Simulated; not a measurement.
## Predicting a coupling of Co4N from a short series in added charge

How does one exchange coupling of Co4N follow doping? One row of the series is withheld as a test of the fit.

Main program and level: unnamed code; PBEsol; plane-wave spin-polarised DFT, collinear, default PAW files, exchange couplings from one run's states.

In doubt: couplings from runs with rigid moments are approximate, which bears on exchange couplings and what follows from them; warnings of the run leave room for a lower electronic state (in some of the runs), so energies may not be the lowest and differences between runs may mislead.

## 1. The structure

The structure is cubic, space group Pm-3m (No. 221). The conventional cell has a = 3.710 Å, b = 3.710 Å, c = 3.710 Å, α = 90.00°, β = 90.00°, γ = 90.00°. Co has 2 N at 1.85 Å nearest. Nearest to Co lie 12 Co at 2.62 Å. N has 6 Co at 1.85 Å nearest. Farther neighbours and most contacts between anions are not listed.

## 2. The reference run

input.yaml reads:

```yaml
crystal:
  lattice:
    - [3.7095306533, 0.0, 0.0]
    - [0.0, 3.7095306533, 0.0]
    - [0.0, 0.0, 3.7095306533]
  atoms:
    - { symbol: Co, position: [0.5, 0.0, 0.0], spin: 1.4 }
    - { symbol: Co, position: [0.0, 0.5, 0.0], spin: 1.4 }
    - { symbol: Co, position: [0.0, 0.0, 0.5], spin: 1.4 }
    - { symbol: Co, position: [0.5, 0.5, 0.5], spin: 2.0 }
    - { symbol: "N", position: [0.0, 0.0, 0.0] }
magnetization:
  spin_polarized: true
kpoints:
  mp_grid: { grid: [10, 10, 10] }
  band_path:
    path:
      - [0.0, 0.0, 0.0]
      - [0.0, 0.5, 0.0]
      - [0.5, 0.5, 0.0]
      - [0.0, 0.0, 0.0]
      - [0.5, 0.5, 0.5]
      - [0.0, 0.5, 0.0]
      - [0.5, 0.5, 0.5]
    npoints: 11
hamiltonian:
  xc: pbesol
scf:
  occupations: { method: fermi_dirac, width: 0.1 }
  lower_state_search: "off"
output:
  write_bands: true
  eigenstates:
    nscf_kmesh: { grid: [12, 12, 12] }
    top_band: c74
    exchange_couplings: { magnetic: [{ species: Co }], moments: rigid }
checkpoint:
  read: ground.run
```

Launch:

```sh
$ dft run input.yaml --threads 4 --pin off --max-ram 8192MiB --backend cpu --events-out ev --progress --plain --runs-dir out
```

Numbers of over 12 decimals in the logs are rounded to 6 here.

Output:

```text
[...]
k-point 0 ↑: bands = [... 33 lower, 16.1677, 16.1677, 16.1677, 16.3942, 16.5675, 16.5675, 16.5675, 19.3521, ... 7 higher]
  k-point 1 ↑: bands = [... 33 lower, 16.1678, 16.1823, 16.1823, 16.3548, 16.4686, 16.4686, 16.5675, 19.4317, ... 7 higher]
  k-point 2 ↑: bands = [... 33 lower, 16.1680, 16.1984, 16.1984, 16.2406, 16.2406, 16.2474, 16.5676, 19.6417, ... 7 higher]
  k-point 55 ↓: bands = [... 33 lower, 17.7131, 17.7131, 17.8757, 17.8757, 17.8757, 18.1758, 18.1758, 20.1355, ... 7 higher]
[key lines of the parts left out:]
SCF converged after 2 iterations
Magnetization: 6.2235 μB (39.6118 up, 33.3882 down)
Free energy (F): -20750.366928 eV
Fermi energy:    17.409688 eV
```

It took 58 s on 4 threads of Arm Neoverse V2, shared host; peak memory 0.8 GiB; 3.8 min of CPU time.

The state is ferromagnetic, the couplings are taken by the formula for rigid moments, and E = −Σ J_ij e_i·e_j over ordered pairs of unit vectors. The series follows the Co–Co pairs at 2.62 Å that are the strongest in this run (other pairs at that distance have 9.36 to 9.36 meV and are not followed). The other runs add or remove electrons against a uniform background charge and converge the same order anew.

## 3. The series

| added electrons n (a cell) | J (meV) | mean-field temperature (K) | largest moment (μB) | cheapest rotation on the mesh | gap |
| --- | --- | --- | --- | --- | --- |
| -1 | 16.21 | 1293 | 2.22 | not negative | none |
| -0.4 | ? | ? | ? | ? | ? |
| 0 | 12.69 | 1142 | 1.95 | not negative | none |
| +0.4 | 11.28 | 1061 | 1.83 | not negative | none |

The cheapest rotation is the lowest energy of a small turn of the moments; a negative one marks a state that is not the lowest by its couplings. Wanted: J at added electrons n = -0.4.

## 4. The fit

J follows the band filling; over a short range a straight line is the first thing to try: |J| = a + b n.

| x = n | y = \|J\| | x − x̄ | y − ȳ | fit |
| --- | --- | --- | --- | --- |
| -1 | 16.21 | -0.8 | 2.82 | 16.21 |
| 0 | 12.69 | 0.200 | -0.703 | 12.69 |
| 0.4 | 11.28 | 0.6 | -2.11 | 11.28 |

With x̄ = -0.2000 and ȳ = 13.39, least squares gives b = Σ(x − x̄)(y − ȳ)/Σ(x − x̄)² = -3.521 and a = ȳ − b x̄ = 12.69. At x = -0.4 the line gives y = 14.10, so J = 14.1 meV.

## 5. Results

```yaml
j_predicted_by_the_fit: 14.1 meV
j_of_the_withheld_run: 14.1 meV
mean_field_temperature_of_the_withheld_run: 1213 K
largest_moment_of_the_withheld_run: 2.06 μB
its_cheapest_rotation_and_gap: not negative, none
```

What this shows: The fit predicts 14.1 meV, and the withheld run gave 14.1 meV: a miss of under 1 %. The line holds the rows used within 1 % of J. The size of J changes by -3.5 meV for each added electron a cell.

Caveats: Couplings at rigid moments can miss size and sign. Doping is by a uniform background charge. Temperatures are mean-field values for classical spins, which lie above the model's own transition. Against total energies, these couplings put the other orders at 105 meV («antiferro q=(0,0,1/2) +−+−+−+−», self-consistent 94) and 152 meV («antiferro q=(0,1/2,1/2) +−+−+−+−», self-consistent 122) a magnetic atom above «ferro ++++» (free energies at a smearing of 0.1 eV; pairs out to 6.4 Å, the last 1 Å of which moves the sums by up to 1.2 meV; q in fractions of the reciprocal vectors of the smallest cell). The cell is a computed entry of a database, at its computed volume; whether it is the phase that this substance takes at low temperature was not checked, so the results belong to this structure alone. The program's own search for lower states was off in the run that this rests on.

[Logs and program files are shortened in this print: banners, set-up blocks, solver, clock and traceback lines can be left out without a mark of their own.]

[Logs are printed without paths, hosts, clocks, repeated set-up lines and the standing remarks that a program may print on its own settings, such as how far it seeks lower states.]

[Hosts, paths, dates, database ids (printed as entryN), source tags and the programs' standing remarks are cut or masked in the printed files.]

[Where a cell is said to come from a database of computed structures, the database is the Materials Project.]
